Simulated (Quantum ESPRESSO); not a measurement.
# Angle-resolved view of monolayer TiSeS

Aim: the bands that angle-resolved photoemission would see on monolayer TiSeS, and the vacuum level.

Method: DFT, PBEsol, plane waves, ultrasoft GBRV pseudopotentials, scalar-relativistic, in Quantum ESPRESSO 7.5.

Most raw output is cut from this account.

## (1) Set-up

The structure is trigonal, space group P3m1 (No. 156). Conventional cell: a = 3.488 Å, b = 3.488 Å, c = 6.182 Å, α = 90.00°, β = 90.00°, γ = 120.00°. Nearest to Se lie 3 Ti at 2.57 Å. Ti has 3 S at 2.41 Å and 3 Se at 2.57 Å nearest. Nearest to S lie 3 Ti at 2.41 Å. Farther neighbours and most contacts between anions are not listed.

Coordinates:

```cif
data_structure
_symmetry_space_group_name_H-M 'P3m1'
_symmetry_Int_Tables_number 156
_cell_length_a 3.4883
_cell_length_b 3.4883
_cell_length_c 6.1819
_cell_angle_alpha 90.000
_cell_angle_beta 90.000
_cell_angle_gamma 120.000
_cell_volume 65.14
loop_
_atom_site_label
_atom_site_type_symbol
_atom_site_symmetry_multiplicity
_atom_site_Wyckoff_symbol
_atom_site_fract_x
_atom_site_fract_y
_atom_site_fract_z
_atom_site_occupancy
Se1 Se 1 c 0.66667 0.33333 0.24321 1
Ti1 Ti 1 b 0.33333 0.66667 0.98598 1
S1 S 1 a 0.00000 0.00000 0.77081 1
```

## (2) The crystal that the slab is cut from

The crystal itself, as given and without relaxation, is the reference for what the surface changes.

Contents of scf.in:

```
&control
  calculation = 'scf'
  prefix = 'pes'
  outdir = './tmp'
  pseudo_dir = './pp'
  tprnfor = .true.
  tstress = .true.
/
&system
  ibrav = 0
  nat = 3
  ntyp = 3
  ecutwfc = 40.0
  ecutrho = 200.0
  occupations = 'smearing'
  nbnd = 16
  smearing = 'fd'
  degauss = 0.00367
/
&electrons
  conv_thr = 1.8e-08
  mixing_beta = 0.5
  electron_maxstep = 120
/
ATOMIC_SPECIES
Se 78.9710 se_pbesol_v1.uspp.F.UPF
Ti 47.8670 ti_pbesol_v1.4.uspp.F.UPF
S 32.0600 s_pbesol_v1.4.uspp.F.UPF
CELL_PARAMETERS angstrom
 3.488267980 0.000000000 0.000000000
 -1.744133990 3.020928686 0.000000000
 0.000000000 0.000000000 6.181893750
ATOMIC_POSITIONS crystal
Se 0.666666667 0.333333333 0.243210680
Ti 0.333333333 0.666666667 0.985976800
S 0.000000000 0.000000000 0.770813510
K_POINTS automatic
6 6 4 0 0 0
```

Run with:

```console
OMP_NUM_THREADS=1 mpirun -n 4 pw.x -nk 4 -in scf.in > scf.out
```

The job ended after 6.4 s (4 MPI ranks of Intel Xeon Platinum 8488C (Sapphire Rapids), shared host; 25 s of CPU time).

This step gave:

```
free energy  : -2540.6231 eV
Fermi energy : 7.041 eV
pressure     : -2.857 GPa
```

The run ends at a pressure of -2.86 GPa, with forces up to 0.17 eV/Å.

## (3) Relaxation

Levels and vacuum steps follow bond lengths, so the atoms are relaxed first. A dipole correction cancels the field between unlike faces. A dispersion term is on.

The cell differs from the one that the last finished run ended in (c 6.182 → 17.920 Å).

Contents of relax.in:

```
&control
  calculation = 'vc-relax'
  prefix = 'pes'
  outdir = './tmp'
  pseudo_dir = './pp'
  tprnfor = .true.
  nstep = 45
  forc_conv_thr = 0.00117
  tefield = .true.
  dipfield = .true.
/
&system
  ibrav = 0
  nat = 3
  ntyp = 3
  ecutwfc = 40.0
  ecutrho = 200.0
  occupations = 'smearing'
  nbnd = 20
  smearing = 'fd'
  degauss = 0.00367
  vdw_corr = 'dft-d3'
  dftd3_version = 4
  edir = 3
  emaxpos = 0.98
  eopreg = 0.04
  eamp = 0.0
/
&electrons
  conv_thr = 1.8e-08
  mixing_beta = 0.3
  electron_maxstep = 120
  mixing_mode = 'local-TF'
/
&ions
/
&cell
  cell_dofree = '2Dxy'
/
ATOMIC_SPECIES
Se 78.9710 se_pbesol_v1.uspp.F.UPF
Ti 47.8670 ti_pbesol_v1.4.uspp.F.UPF
S 32.0600 s_pbesol_v1.4.uspp.F.UPF
CELL_PARAMETERS angstrom
 3.488267980 0.000000000 0.000000000
 -1.744133990 3.020928686 0.000000000
 0.000000000 0.000000000 17.920309113
ATOMIC_POSITIONS crystal
Se 0.666666667 0.333333333 0.581480434
Ti 0.333333333 0.666666667 0.492743543
S 0.000000000 0.000000000 0.418519566
K_POINTS automatic
12 12 1 0 0 0
```

Run with:

```console
OMP_NUM_THREADS=1 mpirun -n 4 pw.x -nk 4 -in relax.in > relax.out
```

Elapsed: 7.5 min, on 4 MPI ranks.

The steps of the relaxation:

```csv
step,energy less that of the first step (eV),largest force (eV/Å),volume (Å³)
1,0.0000,0.2647,188.84
2,-0.0133,0.1371,187.71
3,-0.0246,0.0386,186.48
4,-0.0370,0.1155,184.63
5,-0.0484,0.2733,181.88
6,-0.0547,0.3470,179.24
7,-0.0595,0.3030,177.46
8,-0.0648,0.1463,175.72
9,-0.0664,0.0534,175.36
10,-0.0666,0.0246,175.65
11,-0.0664,0.0267,175.65
```

```csv
cell as run,before,after,change
a (Å),3.488,3.364,-3.6 %
b (Å),3.488,3.364,-3.6 %
```

The atoms that moved most (Å, along periodic axes as changes of fractional coordinates times the final cell, across vacuum about the mean position):

```csv
atom,dx,dy,dz,length
Se1,0.000,0.000,0.043,0.043
S3,0.000,0.000,-0.039,0.039
```

The relaxed structure:

```cif
data_structure
_symmetry_space_group_name_H-M 'P 1'
_symmetry_Int_Tables_number 1
_cell_length_a 3.3642
_cell_length_b 3.3642
_cell_length_c 17.9203
_cell_angle_alpha 90.000
_cell_angle_beta 90.000
_cell_angle_gamma 120.000
_cell_volume 175.65
loop_
_atom_site_label
_atom_site_type_symbol
_atom_site_fract_x
_atom_site_fract_y
_atom_site_fract_z
_atom_site_occupancy
Se1 Se 0.66667 0.33333 0.58389 1
Ti2 Ti 0.33333 0.66667 0.49252 1
S3 S 0.00000 0.00000 0.41633 1
```

This step gave:

* free energy: -2541.3051 eV
* Fermi energy: -0.8385 eV
* pressure: 0.012 GPa

The relaxation ends with a largest force of 0.027 eV/Å.

## (4) Self-consistent run

The self-consistent run comes first.

Contents of scf.in:

```
&control
  calculation = 'scf'
  prefix = 'pes'
  outdir = './tmp'
  pseudo_dir = './pp'
  tprnfor = .true.
  tefield = .true.
  dipfield = .true.
/
&system
  ibrav = 0
  nat = 3
  ntyp = 3
  ecutwfc = 40.0
  ecutrho = 200.0
  occupations = 'smearing'
  nbnd = 20
  smearing = 'fd'
  degauss = 0.00367
  edir = 3
  emaxpos = 0.98
  eopreg = 0.04
  eamp = 0.0
/
&electrons
  conv_thr = 1.8e-08
  mixing_beta = 0.3
  electron_maxstep = 120
  mixing_mode = 'local-TF'
/
ATOMIC_SPECIES
Se 78.9710 se_pbesol_v1.uspp.F.UPF
Ti 47.8670 ti_pbesol_v1.4.uspp.F.UPF
S 32.0600 s_pbesol_v1.4.uspp.F.UPF
CELL_PARAMETERS angstrom
 3.364245510 -0.000000010 0.000000000
 -1.682122770 2.913522140 0.000000000
 0.000000000 0.000000000 17.920309110
ATOMIC_POSITIONS crystal
Se 0.666666660 0.333333330 0.583888890
Ti 0.333333340 0.666666670 0.492519770
S -0.000000000 0.000000000 0.416334880
K_POINTS automatic
12 12 1 0 0 0
```

Run with:

```console
OMP_NUM_THREADS=1 mpirun -n 4 pw.x -nk 4 -in scf.in > scf.out
```

Wall time 46 s (4 MPI ranks).

Numbers from this step:

- free energy: -2540.6042 eV

## (5) Planar potential and vacuum level

pp.x writes the bare plus Hartree potential and average.x takes its planar mean, whose flat part in the vacuum is the vacuum level.

Contents of pp.in:

```
&inputpp
  prefix = 'pes'
  outdir = './tmp'
  filplot = 'v.dat'
  plot_num = 11
/
```

Contents of average.in:

```
1
v.dat
1.0
400
3
3.779
```

Run with:

```console
OMP_NUM_THREADS=1 pp.x -in pp.in > pp.out
OMP_NUM_THREADS=1 average.x < average.in > average.out
```

Elapsed: 3.5 s, on 1 MPI rank.

This step gave:

```
work function, upper face : 5.389 eV
work function, lower face : 5.490 eV
```

From the Fermi level. Table of planar mean, electrostatic potential by z:

z (Å), planar mean, electrostatic potential (eV) and a bar from the least value:
```
      0.0        5.4 ##############################
      0.5        5.5 ##############################
      1.0        5.5 ##############################
      1.5        5.5 ##############################
      2.0        5.5 ##############################
      2.5        5.5 ##############################
      3.0        5.5 ##############################
      3.5        5.5 ##############################
      4.0        5.5 ##############################
      4.5        5.5 ##############################
      5.0        5.5 ##############################
      5.5        5.4 ##############################
      6.0        5.1 #############################
      6.5        3.3 ###########################
      7.0       -4.4 ################
      7.5      -12.1 ####
      8.0       -7.3 ###########
      8.5      -11.6 #####
      9.0      -13.7 ##
      9.5       -5.1 ###############
     10.0       -8.7 #########
     10.5      -15.2 
     11.0       -4.8 ###############
     11.5        3.1 ###########################
     12.0        4.9 #############################
     12.5        5.3 ##############################
     13.0        5.4 ##############################
     13.5        5.4 ##############################
     14.0        5.4 ##############################
     14.5        5.4 ##############################
     15.0        5.4 ##############################
     15.5        5.4 ##############################
     16.0        5.4 ##############################
     16.5        5.4 ##############################
     17.0        5.4 ##############################
     17.5        5.4 ##############################
```

## (6) Projected DOS and spectra

projwfc.x splits the states by atom and shell, which the spectra need, since each shell has its own cross section.

Contents of projwfc.in:

```
&projwfc
  prefix = 'pes'
  outdir = './tmp'
  filpdos = 'pes'
  ngauss = 0
  degauss = 0.01102
  DeltaE = 0.05
  Emin = -30.84
  Emax = 11.16
/
```

Run with:

```console
OMP_NUM_THREADS=1 mpirun -n 4 projwfc.x -in projwfc.in > projwfc.out
```

It took 1.9 s on 4 MPI ranks; 6.7 s of CPU time.

Numbers from this step:

- zero of energy: Fermi level
- share of occupied states in no projected shell: 0.0128 of the occupied states in the window
- DOS at the Fermi level: 0.8918 states/eV/cell

The DOS has structure finer than the step of the table below, so its rows give means over 1 eV, whole bins alone (the curve runs from -15.8 to 5.12 eV). Peaks (eV: height): total -12.2: 5.08, -4.3: 4.84, -2.6: 4.65, 1.6: 5.58; S 3p -4.3: 1.92, -2.6: 2.27, -1.5: 0.874, 3.0: 0.638; Se 4p -4.3: 1.99, -2.9: 1.3, -2.1: 1.67, -1.5: 1.59; Ti 3d 0.7: 2.31, 1.7: 4.54, 3.0: 2.3, 3.8: 2.27; S 3s -12.3: 2.56.

* holds the states left over by the projection beside any projected weight of its own. DOS against E, zero at the Fermi level; means over each step; 7 of 8 lines; values in states/eV/cell:

```csv
E (eV),total,S 3p,Se 4p,Ti 3d,S 3s,Se 4s,Ti 4s
-15,0,0,0,0,0,0,0
-14,0.264,0.00213,0.00352,9.7e-5,0.0658,0.114,0.0770
-13,1.39,0.0147,0.0252,0.0225,0.567,0.605,0.148
-12,2.34,0.0154,0.0197,0.102,1.10,1.05,0.0413
-11,0,0,0,0,0,0,0
-10,0,0,0,0,0,0,0
-9,0,0,0,0,0,0,0
-8,0,0,0,0,0,0,0
-7,0,0,0,0,0,0,0
-6,0.0429,0.0165,0.0143,0.00523,2.3e-4,2.1e-4,0.00603
-5,1.33,0.610,0.363,0.171,0.0192,0.0182,0.127
-4,2.61,1.08,0.949,0.352,0.0384,0.0372,0.0980
-3,3.47,1.55,0.882,0.895,0.0248,0.0199,0.0296
-2,2.57,0.804,1.20,0.444,0.0197,0.0285,0.0197
-1,1.68,0.429,0.906,0.284,0.00549,0.0104,0.00730
0,0.981,0.123,0.149,0.639,0.00391,0.00328,0.00448
1,2.18,0.205,0.273,1.59,0.00273,0.00378,0.00716
2,3.13,0.151,0.276,2.61,6.0e-4,0.00360,0.0201
3,2.02,0.362,0.259,1.23,0.0246,0.0134,0.00393
4,1.99,0.315,0.358,1.16,0.0248,0.0174,0.0146
```

This run's widths, added to any smearing of the DOS itself: Gaussian 0.2 eV, Lorentzian 0.2 eV plus 0.03 an eV of depth. Intensity against binding energy, zero at the Fermi level; values in % of the maximum within 13 eV:

```csv
binding energy (eV),21.2 eV,40.8 eV,1486.7 eV,9251.7 eV
-1,1.61,1.33,0.793,0.298
0,11.0,17.1,4.05,1.24
1,60.4,37.3,28.4,8.78
2,87.0,52.2,41.5,13.4
3,92.9,81.6,38.7,11.0
4,70.5,44.1,34.6,12.1
5,34.5,21.8,17.1,6.18
6,4.41,2.94,2.45,1.05
7,1.49,1.15,1.17,0.712
8,0.821,0.791,1.10,0.848
9,0.531,0.753,1.44,1.29
10,0.375,1.04,2.58,2.50
11,0.280,2.61,7.52,7.56
12,-,24.6,73.8,75.1
13,-,14.2,46.8,47.6
14,-,3.56,12.3,12.8
15,-,0.906,2.77,2.81
```

Maxima picked by a test of local sharpness, so broad peaks and shoulders can be missing; peaks within 0.45 eV of a curve's cut are left out. Valence peaks, by row:

```csv
photon energy (eV),binding energy (eV),height (% of the maximum within 13 eV),main shell,its share (%)
21.2,4.301,90.57,Se 4p,62.67
21.2,2.751,100,Se 4p,46.26
21.2,2.151,90.83,Se 4p,68.87
21.2,1.451,87.17,Se 4p,73.94
40.8,12.3,33.85,S 3s,44.3
40.8,4.251,52,Ti 3d,61.09
40.8,2.651,100,Ti 3d,82.87
40.8,1.451,48.7,Ti 3d,59.48
1487,12.3,100,Se 4s,52.86
1487,4.251,44.08,Se 4p,67.85
1487,2.851,40.5,Se 4p,62.07
1487,2.101,42.84,Se 4p,78.04
1487,1.451,41.54,Se 4p,81.33
9252,12.3,100,Se 4s,69.04
9252,4.251,14.83,Se 4p,63.52
9252,2.901,11.43,Se 4p,69.37
9252,2.101,13.82,Se 4p,76.22
9252,1.451,12.99,Se 4p,81.91
```

Shapes are the site's partial DOS without matrix elements, which overweights lines from ligand s bands. The intensity by emission energy less the core level's binding energy, zero at the Fermi level; read off at these points; 7 of 11 lines; values in % of the unpolarised maximum:

```csv
emission energy less the core level's binding energy (eV),Se K-beta valence,"Se K-beta valence, E along x","Se K-beta valence, E along y","Se K-beta valence, E along z",Se L3-N1,Ti L-alpha,S K-beta
-15.50,1.85,1.88,1.88,1.80,7.12,0.189,0.310
-15.00,2.10,2.14,2.14,2.02,10.5,0.244,0.360
-14.50,2.43,2.50,2.50,2.29,16.9,0.338,0.442
-14.00,2.85,2.96,2.96,2.63,29.1,0.529,0.608
-13.50,3.33,3.49,3.49,3.03,47.7,1.03,0.884
-13.00,3.80,3.98,3.98,3.43,73.2,2.81,1.25
-12.50,4.11,4.29,4.29,3.77,97.9,8.47,1.59
-12.00,4.23,4.36,4.36,3.99,86.6,7.49,1.34
-11.50,4.28,4.36,4.36,4.12,48.6,2.08,0.934
-11.00,4.43,4.49,4.49,4.32,25.3,0.892,0.832
-10.50,4.76,4.81,4.81,4.66,14.8,0.573,0.865
-10.00,5.28,5.34,5.34,5.17,9.59,0.462,0.961
-9.50,6.01,6.09,6.09,5.86,6.71,0.430,1.11
-9.00,7.00,7.10,7.10,6.78,4.98,0.441,1.32
-8.50,8.32,8.49,8.49,7.99,3.86,0.487,1.60
-8.00,10.1,10.4,10.4,9.61,3.12,0.569,2.02
-7.50,12.7,13.1,13.1,11.8,2.61,0.703,2.64
-7.00,16.3,17.0,17.0,14.9,2.27,0.929,3.65
-6.50,21.7,22.9,22.9,19.4,2.10,1.35,5.52
-6.00,29.8,31.7,31.7,26.2,2.14,2.44,9.87
-5.50,41.4,44.0,44.0,36.3,2.57,7.66,22.2
-5.00,55.9,58.7,58.7,50.1,3.55,17.3,44.3
-4.50,70.3,72.5,72.5,65.9,4.64,32.3,71.5
-4.00,80.5,80.5,80.5,80.7,4.80,34.9,71.5
-3.50,87.3,83.7,83.7,94.5,3.96,41.0,71.0
-3.00,93.5,86.7,86.7,107,3.81,78.4,95.3
-2.50,98.5,89.1,89.1,117,3.89,91.0,91.2
-2.28,99.7,89.4,89.4,120,3.94,62.9,76.0
-2.18,100.0,89.3,89.3,121,3.93,52.9,69.9
-2.08,99.9,89.1,89.1,122,3.90,45.3,64.8
-2.00,99.7,88.8,88.8,121,3.85,40.5,61.5
-1.50,93.6,84.4,84.4,112,3.19,35.1,50.9
-1.00,79.0,73.9,73.9,89.1,2.20,29.1,33.0
-0.50,60.0,58.2,58.2,63.5,1.39,23.2,16.0
0.00,42.7,42.2,42.2,43.7,0.977,18.6,8.63
0.50,30.1,29.7,29.7,30.8,0.714,2.66,4.54
1.00,21.7,21.3,21.3,22.5,0.571,1.30,2.99
```

Table of broadened DOS, unweighted empty DOS by E, zero at the Fermi level; read off at these points:

```csv
E (eV),"broadened DOS, unweighted empty DOS (states/eV/cell)"
-0.93,7.3e-6
-0.73,3.3e-4
-0.53,0.00674
-0.33,0.0630
-0.23,0.147
-0.03,0.508
0.17,1.07
0.37,1.65
0.57,2.06
0.77,2.07
0.97,1.83
1.07,1.85
1.27,2.54
1.47,3.80
1.67,4.63
1.87,4.30
2.07,2.85
2.27,1.25
2.47,0.529
2.57,0.602
2.77,1.40
2.97,2.34
3.17,2.73
3.37,2.87
3.57,3.11
3.67,3.17
3.77,3.09
3.87,2.82
4.07,1.76
4.27,0.726
4.47,0.313
```

The spectra weight each projected shell by its atomic cross section (Dirac–Hartree–Slater) and angular factor, for linear light with the analyser at 0° from the polarisation. Broadening, on top of any smearing of the DOS itself: a Gaussian of 0.2 eV and a Lorentzian of 0.2 eV plus 0.03 times the binding energy (full widths), Fermi edge at 77 K. Each atom is damped by exp[−depth/(λ cos θ)], θ = 0° from the normal, λ from the universal curve. Curves are cut 10 eV under the photon energy, above any shell that the free atom's threshold puts out of reach, or at the lower edge of the window: 11.2 eV at 21.2 eV, 15.8 eV at 40.8 eV, 15.8 eV at 1486.7 eV and 15.8 eV at 9251.7 eV. A star in tables and legends marks shells that hold the states left over by the projection (1.3 % of the filled ones), a stand-in for orbitals that the files don't project on. Dipole terms alone, which is rough above 3 keV; no background, satellites or final-state effects.

How the area divides among the shells (%):

```csv
shell,21.2 eV,40.8 eV,1486.7 eV,9251.7 eV
Se 4s,0.0,5.2,28.2,56.5
Se 4p,61.0,19.0,37.0,17.9
Ti 4s,0.1,0.9,1.6,2.2
Ti 3d,13.9,63.3,1.6,0.1
S 3s,0.0,7.3,21.6,22.0
S 3p,24.9,4.3,9.8,1.2
```

Cross sections used, in Mb an electron:

```csv
shell,21.2 eV,40.8 eV,1486.7 eV,9251.7 eV
Se 4s,-,0.075,0.0011,2.4e-5
Se 4p,2.0,0.14,6.9e-4,4.9e-6
Ti 4s,0.081,0.061,2.3e-4,3.3e-6
Ti 3d,2.5,2.0,9.2e-5,4.2e-8
S 3s,-,0.21,9.8e-4,1.0e-5
S 3p,1.1,0.14,2.5e-4,5.0e-7
```

At the Fermi level the DOS is 0.89 states/eV a cell, and on the broadened curves Ti 3d holds 67 % of the total there.

[end of part 1 of 2]

[Logs are printed without paths, hosts, clocks, repeated set-up lines and the standing remarks that a program may print on its own settings, such as how far it seeks lower states.]

[Hosts, paths, dates, database ids (printed as entryN), source tags and the programs' standing remarks are cut or masked in the printed files.]

[Maps of the electrostatic potential energy from the unnamed code leave out the sawtooth potential of an applied field or a dipole correction, so their vacuum need not be flat; work functions include it.]
